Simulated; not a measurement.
# S_Si in Si (Fd-3m), charge +2

One charge state (+2) of a substitutional impurity in Si (Fd-3m), run in a cell of 128 host atoms with 1 Si taken out and 1 S put in.

Calculated with an electronic-structure code; plane-wave PAW DFT, PBEsol; relaxation and single points of a defect supercell at fixed charge in a uniform background.

## (1) Starting point

The cell holds 128 atoms: 127 Si and 1 S. Its edges and angles: a = 15.368 Å, b = 15.368 Å, c = 15.368 Å, α = 60.0°, β = 60.0°, γ = 60.0°. It derives from Si (space group Fd-3m). Nearest the centre at fractional (0.438, 0.438, 0.438): S43 at 0.00 Å, Si52 at 2.35 Å, Si44 at 2.35 Å, Si76 at 2.35 Å, Si46 at 2.35 Å, Si49 at 3.84 Å, Si37 at 3.84 Å, Si35 at 3.84 Å. The cell carries charge +2.

Known beforehand: the electronic dielectric constant, 13.28, and the static one, 13.28, computed on the host (DFPT, PBEsol).

The cell's shortest repeat is 15.4 Å.

## (2) Relaxing the atoms, PBEsol

Each atom starts 0.04 Å or so off its site in a random direction: a symmetric start keeps its symmetry, and would miss off-centre moves and Jahn–Teller distortions. Forces are taken at one point at (¼, ¼, ¼). The cell holds 2 electrons fewer than the neutral one, with a uniform background that keeps it neutral on the whole.

The input, qp2.relax/input.yaml:

```yaml
crystal:
  lattice:
    - [0.0, 2.71673857, 2.71673857]
    - [2.71673857, 0.0, 2.71673857]
    - [2.71673857, 2.71673857, 0.0]
  atoms:
    - { symbol: Si, position: [0.75, 0.75, 0.75] }
    - { symbol: Si, position: [0.5, 0.5, 0.5] }
  supercell: [4, 4, 4]
  defects: [{ substitution: { at: 42, symbol: S } }]
total_charge: 2
basis:
  ecutwfc: 420
  xc_grid: 2
hamiltonian:
  xc: pbesol
  pseudopotentials: { kind: paw, paw: { folder: soft_1 }, xc_functional: pbe }
kpoints:
  mp_grid: { grid: [1, 1, 1], shift: [0.25, 0.25, 0.25] }
scf:
  occupations: { method: fixed }
  max_iter: 80
output:
  forces: true
  charged_corrections:
    epsilon: 13.28
    static_epsilon: 13.28
    defect_position: [0.4375, 0.4375, 0.4375]
relax:
  f_tol: 0.015
  max_steps: 60
  random_displacement: { amplitude: 0.04, seed: 648 }
checkpoint:
  write: "../qp2.relax.run"
  compress: false
  write_wavefunctions: true
  write_every: 100000
```

Started as:

```bash
$ dft run input.yaml --threads 32 --pin off --max-ram 84787MiB --backend cuda --events-out ev --progress --plain --runs-dir out --max-vram 78GiB
```

Numbers of over 12 decimals in the logs are rounded to 6 here.

The program printed:

```text
[... repeated set-up lines and file paths are left out, and long positions are rounded to six places ...]
Engine: dft, aarch64-unknown-linux-gnu
Pseudopotentials: kind: paw
Pseudopotential: Si, paw, valence charge 4, recommended cutoff 420 eV (normal), soft_1/Si.paw
Pseudopotential: S, paw, valence charge 6, recommended cutoff 420 eV (normal), soft_1/S.paw
Functional definition: PBEsol
  exchange = pbesol_x
  correlation = pbesol_c
[...]
Crystal: 128 atoms, lattice volume = 2566.572 Å³
Basis set: ecut = 420 eV, 50237 PW (Γ), exchange–correlation on 216×216×216 points (8 copies of the dense FFT grid, shifted against one another)
Bands: 384, of which v1, the nominal top of the filled ones, is band 256 counted from 1 (255 counted from 0)
Symmetry: 1 space group operations
k-points: 1
Non-local potential: Si, projectors of the file, l = 0: 2, l = 1: 2, l = 2: 1
Non-local potential: S, projectors of the file, l = 0: 2, l = 1: 2, l = 2: 1
PAW form: soft (Blöchl's): semilocal exchange-correlation on the pseudo side does not see the compensation charge
PAW frozen core: Si, regenerated for the run's functional, and the local potential with it (the file was generated under x = pbe(κ = 0.804, μ = 0.219515), c = pbe(β = 0.066725))
PAW frozen core: S, regenerated for the run's functional, and the local potential with it (the file was generated under x = pbe(κ = 0.804, μ = 0.219515), c = pbe(β = 0.066725))
PAW one-centre angular grid: Si, 110 points (default); XC on 64 Gauss nodes
PAW one-centre angular grid: S, 110 points (default); XC on 64 Gauss nodes
Initial density: superposition of atomic densities (chi_scale 0.1, normalization cell, long waves kept (reshape's long-wave potential 0.23 eV rms))
Initial wavefunctions: pseudopotential atomic-orbital guess
[...]
Functional: x = pbesol(κ = 0.804, μ = 0.123457), c = pbesol(β = 0.046)
SCF iter   1: F=—  HF=-79839.681691 eV  |Δ(HF+E_count)|=         —  Δρ=4.81e-2  dr2=7.96e1  Hψ=1418
preconditioner: auto → Resta (q_TF=auto, 2.086 Å⁻¹)  ε∞=5.2  [insulator: Δε(μ)=0.984 eV  Ē_g=8.080 eV  n_scr=410 (ndim 8)  ℏωp=16.6 eV  f_vac=0.000  ε∞_Penn≈5.2]
SCF iter   2: F=—  HF=-79824.455982 eV  |Δ(HF+E_count)|=    1.52e1  Δρ=2.69e-2  dr2=1.98e1  Hψ=660
[...]
SCF iter  15: F=-79819.147917 eV  HF=-79819.147918 eV  |Δ(HF+E_count)|=   5.40e-7  Δρ=1.78e-6  dr2=4.65e-7  Hψ=1156
SCF 1 converged in 15 iterations: F = -79819.147917 eV  dr2 = 4.65e-7
  greatest PAW one-centre occupation: 0.848 electrons in one spin orbital (limit 2), on the S atom at site 42 (counted from 0), in its partial waves of l = 0
relax step   1: F+E_penalty+E_count = -79819.14791739 eV  Δ(F+E_penalty+E_count) = +0.000e0 eV  max|allowed force component| = 1.116e0 eV/Å  Δτ_max = 0.0000 Å  (15 SCF iters, dr2 threshold 5.63e-6 eV, accepted)
[... the SCF cycles and remarks between the steps are left out from here to the last step ...]
relax step   2: F+E_penalty+E_count = -79820.64869439 eV  Δ(F+E_penalty+E_count) = -1.501e0 eV  max|allowed force component| = 3.201e-1 eV/Å  Δτ_max = 0.0772 Å  (5 SCF iters, dr2 threshold 7.78e-5 eV, accepted)
relax step   3: F+E_penalty+E_count = -79820.74287142 eV  Δ(F+E_penalty+E_count) = -9.418e-2 eV  max|allowed force component| = 4.076e-2 eV/Å  Δτ_max = 0.0243 Å  (5 SCF iters, dr2 threshold 6.40e-6 eV, accepted)
relax step   4: F+E_penalty+E_count = -79820.74480467 eV  Δ(F+E_penalty+E_count) = -1.933e-3 eV  max|allowed force component| = 2.283e-2 eV/Å  Δτ_max = 0.0059 Å  (5 SCF iters, accepted)
[...]
SCF iter   1: F=—  HF=-79820.745969 eV  |Δ(HF+E_count)|=         —  Δρ=9.51e-5  dr2=1.75e-4  Hψ=733
[...]
SCF iter   2: F=—  HF=-79820.745938 eV  |Δ(HF+E_count)|=   3.10e-5  Δρ=5.30e-5  dr2=5.12e-5  Hψ=393
SCF iter   3: F=—  HF=-79820.745149 eV  |Δ(HF+E_count)|=   7.88e-4  Δρ=4.12e-6  dr2=6.57e-7  Hψ=496
SCF iter   4: F=-79820.745149 eV  HF=-79820.745149 eV  |Δ(HF+E_count)|=   7.37e-8  Δρ=1.24e-6  dr2=6.47e-8  Hψ=1358
SCF 5 converged in 4 iterations: F = -79820.745149 eV  dr2 = 6.47e-8
relax step   5: F+E_penalty+E_count = -79820.74514932 eV  Δ(F+E_penalty+E_count) = -3.447e-4 eV  max|allowed force component| = 1.113e-2 eV/Å  Δτ_max = 0.0035 Å  (4 SCF iters, accepted)
[...]
NSCF: frozen V_eff on 1 k-points
the band table was solved once a step of the walk had ended and its energy, with any forces and stress, was formed, with the checks that follow a solve (3210 applications of the Hamiltonian). They found nothing against the state; [...]
SCF converged after 4 iterations
Free energy (F): -79820.745149 eV
Harris-Foulkes:  -79820.745149 eV  (|F-HF|=2.14e-8)
Internal energy: -79820.745149 eV  (E = F + TS)
E sigma→0 (E₀):  -79820.745149 eV
Fermi energy:    6.076563 eV
--- Per-component energies (eV) ---
  E_band       = 543.404293
  E_kinetic    = 5237.958460
  E_local      = -3266.754902  (includes V_loc(G=0)·N_el)
  E_nonlocal   = 2936.502002
  E_hartree    = 984.824896
  E_xc         = -7161.761682
  E_vxc        = -6118.737468  (∫ρ·V_xc dr)
  E_paw        = -63809.116602  (= ΣΔE_a)
  E_vpaw       = -215.219086  (= ΣTr[D̂ρ^β])
  E_aug_tail   = 0.004745  (compensation charges beyond the density's cutoff)
  E_ewald      = -14746.472223
  E_core_change = 4.070158  (= ΣΔE_core)
  E_smearing   = -0.000000  (= −TS)
  E_closure    = 0.000000  (closes the sum)
  E_deformation_potential = 25.056640  (in the stress; not in F)
  Σ components = -79820.745149   (vs F -79820.745149, Δ=0.00e0)
--- Forces (eV/Å), atoms counted from 1 ---
  atom   1  Si    -0.00187540    -0.00029699     0.00135712
  atom   2  Si     0.00009482     0.00173661    -0.00082993
  [... 4 atoms left out ...]
  [... 122 more lines of this table ...]
  max |Σ_I F_I| component: 5.54e-5 eV/Å
--- Charged-cell corrections in eV (Makov–Payne, q = +2.000 e, ε = 13.280) ---
  F (periodic)     = -79820.745149  (uncorrected; the corrections below are reported, never added to it)
  E_corr1          = +0.457480  (monopole, q²α_M/2εL)
  F Makov-Payne    = -79820.287669  (F + E_corr1; no measured alignment; for a localised charge, not one spread in a band: unchecked)
  no potential alignment in this run, which stands beside a crystal: run the host's input off dft write-host-input, and read the two finished runs by dft place-levels (neither reads a slab, a wire or a sheet, whose cell leaves a vacuum)
--- Band table (eV) ---
  k-point 0: bands = ["-8.9036", "-5.6922", "-5.3084", "-5.0883", "-5.0879", "-4.9961", "-4.9281", "-4.9280", "-4.8918", "-4.8086", [... rest cut ...]
--- Relaxed structure (5 steps of the walk, 5 accepted, 0 SCFs on fresh bases) ---
  F+E_penalty+E_count = -79820.74514932 eV   max|allowed force component| = 1.113e-2 eV/Å
  atoms:
    - { symbol: Si, position: [0.187271, 0.187378, 0.187559] }
    - { symbol: Si, position: [0.124807, 0.124929, 0.125025] }
    [... 4 atoms left out ...]
  [... 122 more lines of this table ...]
```

Run time: 7.4 s. Hardware: 1 × NVIDIA GB200 with 32 threads of Arm Neoverse V2, shared host; peak memory 1.8 GiB.

Step by step:

| step | energy less that of the first step (eV) | largest force component (eV/Å) |
| --- | --- | --- |
| 1 | 0.0000 | 1.1157 |
| 2 | -1.5008 | 0.3201 |
| 3 | -1.5950 | 0.0408 |
| 4 | -1.5969 | 0.0228 |
| 5 | -1.5972 | 0.0111 |

The atoms that moved most (Å, from the sites as typed, ahead of the random displacement, the mean shift of all atoms taken out):

```csv
atom,dx,dy,dz,length
Si44,-0.051,-0.050,-0.049,0.086
Si46,0.047,0.048,-0.038,0.077
Si52,0.045,-0.037,0.046,0.075
Si76,-0.035,0.042,0.043,0.069
Si45,0.009,0.010,0.044,0.046
Si51,0.009,0.044,0.009,0.046
Si75,0.043,0.008,0.008,0.045
Si41,-0.010,-0.010,0.034,0.036
```

The largest force component ends at 0.0111 eV/Å, within the tolerance of 0.015 eV/Å. The energy fell by 1.60 eV, counted from the randomly displaced start.

Neighbours of S43 at the end:

```
atom  distance (Å)
Si44         2.417
Si76         2.428
Si52         2.434
Si46         2.438
Si11         3.838
Si41         3.838
Si35         3.838
Si73         3.846
Si67         3.846
Si49         3.848
Si19         3.848
Si37         3.849
Si13         3.849
Si75         3.871
Si51         3.873
Si45         3.874
```

## (3) Single point

The energy is taken again at the zone centre alone, on the same structure.

The sampling is now the zone centre alone.

The input, qp2.kg/input.yaml:

```yaml
crystal:
  checkpoint: "../qp2.relax.run"
  host: checkpoint
total_charge: 2
basis:
  ecutwfc: 420
  xc_grid: 2
hamiltonian:
  xc: pbesol
  pseudopotentials: { kind: paw, paw: { folder: soft_1 }, xc_functional: pbe }
kpoints:
  mp_grid: { grid: [1, 1, 1] }
scf:
  occupations: { method: fixed }
  max_iter: 80
output:
  forces: true
  charged_corrections:
    epsilon: 13.28
    static_epsilon: 13.28
    defect_position: [0.4375, 0.4375, 0.4375]
  eigenvalues: true
checkpoint:
  read: "../qp2.relax.run"
  write: "../qp2.kg.run"
  compress: false
  write_wavefunctions: false
  write_every: 100000
```

The program printed:

```text
[... repeated set-up lines and file paths are left out, and long positions are rounded to six places ...]
crystal.checkpoint: the structure is that of <dir>, a `relax` run, at its step 5: its result, under pbesol at a charge of 2 e; 128 atoms read, 0 with a starting moment; crystal.structure_sha256 for this input is
[... 7 set-up lines as in the run before ...]
device memory: the entry about to start is reckoned to put 5.7 GiB on a device that reports 173.5 GiB free (of which the cap on the GPU budget leaves the run 78.0 GiB)
GPU FFT provider: cuFFT
GPU libraries: cuBLAS 13.8.1, cuFFT 12.4.0, cuSOLVER 12.3.2
GPU matrix products: emulated (plane waves: as basis.precision tells), large ones in fixed point in workspaces of 1.00 GiB
Crystal: 128 atoms, lattice volume = 2566.572 Å³
Basis set: ecut = 420 eV, 50237 PW (Γ), exchange–correlation on 216×216×216 points (8 copies of the dense FFT grid, shifted against one another)
Bands: 384, of which v1, the nominal top of the filled ones, is band 256 counted from 1 (255 counted from 0)
[... 1 set-up line as in the run before ...]
Space group: P1 (ITA 1), of the structure as read, at distance tolerance 1.4e-4 Å
k-points: 1
[... 7 set-up lines as in the run before ...]
Initial density: read from a saved state, or passed on in memory by an earlier SCF of this step, an earlier step, the calling program or the single point that the run made first
Initial wavefunctions: pseudopotential atomic-orbital guess — the wavefunctions supplied were not used: wavefunction packing (Γ-real/complex/spinor) differs
GPU buffer pool allocated for 1259712 grid points (all kernels)
GPU transforms: local potential and band sums: pruned to the plane-wave sphere, on 108×108×108
[... 1 set-up line as in the run before ...]
iter 1 solved again at ethr=3.68e-4 eV; its pass at ethr=3.10e-3 eV (dr2=1.88e0 eV) is discarded
SCF iter   1: F=—  HF=-79814.290054 eV  |Δ(HF+E_count)|=         —  Δρ=2.98e-3  dr2=1.91e0  Hψ=2159
preconditioner: auto → Resta (q_TF=auto, 2.086 Å⁻¹)  ε∞=5.3  [insulator: Δε(μ)=0.023 eV  Ē_g=7.983 eV  n_scr=410 (ndim 8)  ℏωp=16.6 eV  f_vac=0.000  ε∞_Penn≈5.3]
SCF iter   2: F=—  HF=-79814.380206 eV  |Δ(HF+E_count)|=   9.02e-2  Δρ=2.57e-3  dr2=1.24e0  Hψ=426
SCF iter   3: F=—  HF=-79814.242777 eV  |Δ(HF+E_count)|=   1.37e-1  Δρ=1.76e-3  dr2=4.31e-1  Hψ=449
SCF iter   4: F=—  HF=-79814.231166 eV  |Δ(HF+E_count)|=   1.16e-2  Δρ=2.54e-3  dr2=1.57e0  Hψ=416  recentre
SCF iter   5: F=—  HF=-79814.194319 eV  |Δ(HF+E_count)|=   3.68e-2  Δρ=8.89e-4  dr2=1.48e-1  Hψ=270
SCF iter   6: F=—  HF=-79814.187762 eV  |Δ(HF+E_count)|=   6.56e-3  Δρ=4.36e-4  dr2=3.64e-2  Hψ=444
SCF iter   7: F=—  HF=-79814.185338 eV  |Δ(HF+E_count)|=   2.42e-3  Δρ=1.86e-3  dr2=7.48e-1  Hψ=406  recentre
SCF iter   8: F=—  HF=-79814.197652 eV  |Δ(HF+E_count)|=   1.23e-2  Δρ=9.55e-4  dr2=1.66e-1  Hψ=413
SCF iter   9: F=—  HF=-79814.183361 eV  |Δ(HF+E_count)|=   1.43e-2  Δρ=6.61e-4  dr2=9.28e-2  Hψ=278
[...]
iteration 51: the SCF's residuals had fallen too slowly under its mixing. It goes on by minimising its free energy, and can end on another state than longer mixing would; [...]
[...]
SCF iter  71: F=—  HF=-79814.189444 eV  |Δ(HF+E_count)|=   5.51e-3  Δρ=6.67e-4  dr2=9.21e-2  Hψ=918
SCF iter  72: F=—  HF=-79814.185128 eV  |Δ(HF+E_count)|=   4.32e-3  Δρ=4.69e-4  dr2=3.05e-2  Hψ=813
SCF iter  73: F=—  HF=-79814.185889 eV  |Δ(HF+E_count)|=   7.61e-4  Δρ=6.51e-4  dr2=7.72e-2  Hψ=841  recentre
SCF iter  74: F=—  HF=-79814.184863 eV  |Δ(HF+E_count)|=   1.03e-3  Δρ=2.32e-4  dr2=9.79e-3  Hψ=662
SCF iter  75: F=—  HF=-79814.187617 eV  |Δ(HF+E_count)|=   2.75e-3  Δρ=2.14e-3  dr2=1.01e0  Hψ=554  recentre
SCF iter  76: F=—  HF=-79814.185790 eV  |Δ(HF+E_count)|=   1.83e-3  Δρ=1.80e-3  dr2=7.11e-1  Hψ=519
SCF iter  77: F=—  HF=-79814.187209 eV  |Δ(HF+E_count)|=   1.42e-3  Δρ=7.45e-4  dr2=9.49e-2  Hψ=720
SCF iter  78: F=—  HF=-79814.187630 eV  |Δ(HF+E_count)|=   4.21e-4  Δρ=7.26e-4  dr2=9.50e-2  Hψ=1850
SCF iter  79: F=—  HF=-79814.187589 eV  |Δ(HF+E_count)|=   4.08e-5  Δρ=6.36e-4  dr2=8.34e-2  Hψ=1755
SCF iter  80: F=—  HF=-79814.187134 eV  |Δ(HF+E_count)|=   4.55e-4  Δρ=5.64e-4  dr2=6.91e-2  Hψ=1413
Error: did not converge after 80 iterations: dr2 = 6.91e-2 (threshold 1.00e-7), under the density mixer `msr1`, which `scf.mixing.algorithm: auto` chose by the deck's other keys (type `scf.mixing.algorithm: msr1` to keep it); [...]
```

It took 9.7 s on 1 × NVIDIA GB200 with 32 threads; peak memory 1.4 GiB.

Residual by cycle:

cycle, log10 residual and a bar from the least value:
```
        1        0.3 ##############################
        8       -0.8 #######################
       15       -2.3 #############
       23       -3.0 #########
       30       -4.5 
       37       -1.2 #####################
       44       -2.4 #############
       51        0.1 #############################
       58        0.0 ############################
       66       -1.5 ###################
       73       -1.1 #####################
       80       -1.2 #####################
```

The run stopped without converging, so none of its numbers is a property of the system.

After 80 cycles the residual stands at 0.069, against 0.0044 at cycle 41 and a least value of 3.2e-5. The cap of 80 cycles in the input ended the loop.

The program's message: “Error: did not converge after 80 iterations: dr2 = 6.91e-2 (threshold 1.00e-7), under the density mixer `msr1`, which `scf.mixing.algorithm: auto` chose by the deck's other keys (type `scf.mixing.algo …”

## (4) A series in k-points

qp2.kg_smeared/input.yaml, as its differences from qp2.kg/input.yaml of step 3:

```diff
@@ -13,3 +13,3 @@
 scf:
-  occupations: { method: fixed }
+  occupations: { method: fermi_dirac, width: 0.01 }
   max_iter: 80
@@ -24,3 +24,3 @@
   read: "../qp2.relax.run"
-  write: "../qp2.kg.run"
+  write: "../qp2.kg_smeared.run"
   compress: false
```

Single points on the same structure, on 1 × NVIDIA GB200 with 32 threads of Arm Neoverse V2, shared host:

```
                     setting  threads  energy less the last (eV)  largest force (eV/Å)  SCF cycles   time  peak memory (GiB)
         1x1x1 Gamma-centred       32                    12.4887                 0.124           9  2.3 s                1.4
1x1x1 shifted 0.25 0.25 0.25       32                     5.9485                 0.011           2  2.1 s                1.8
         2x2x2 Gamma-centred       32                     0.2734                 0.069          11  3.9 s                1.7
   2x2x2 shifted 0.5 0.5 0.5       32                    -0.0007                 0.079           7  3.6 s                1.7
         3x3x3 Gamma-centred       32                     0.0107                 0.081           7   10 s                1.9
   4x4x4 shifted 0.5 0.5 0.5       32                     0.0000                 0.083           7   16 s                2.0
```

## (5) Results

* charge: +2
* total moment: none, the run has no spin polarisation
* energy gained in the first finished relaxation of this state as set up: 1.60 eV, from the randomly displaced start
* largest displacement from the ideal sites: 0.09 Å
* neighbours of S43: Si 2.42, Si 2.43, Si 2.43, Si 2.44, Si 3.84, Si 3.84, Si 3.84, Si 3.85, Si 3.85, Si 3.85, Si 3.85, Si 3.85, Si 3.85, Si 3.87 Å
* move of S43 off its site: 0.02 Å

What this shows: At charge +2 the cell relaxes by 1.60 eV from its start (a figure that depends in part on that start) in its first finished relaxation; after the last one (PBEsol) atoms stand up to 0.09 Å from the ideal sites. The energy fell by 1.597 eV from the randomly displaced start; against the sites as typed, Si44 ends farthest off, by 0.09 Å, once the mean shift is taken out. The character of the states at the filling edge was not obtained, because no run with that analysis finished for this charge. Keep in mind: one k-point off the zone centre stands for the whole zone; PBEsol makes the gap too small and tends to spread out bound carriers.

[Logs are printed without paths, hosts, clocks, repeated set-up lines and the standing remarks that a program may print on its own settings, such as how far it seeks lower states.]

[Hosts, paths, dates, database ids (printed as entryN), source tags and the programs' standing remarks are cut or masked in the printed files.]

[A defect's name tells the site on which it was built; relaxed atoms can leave that site.]

[For some hosts the program warned that the k-mesh of the response run may be too coarse for force constants and the static dielectric constant; such warnings are not shown here.]
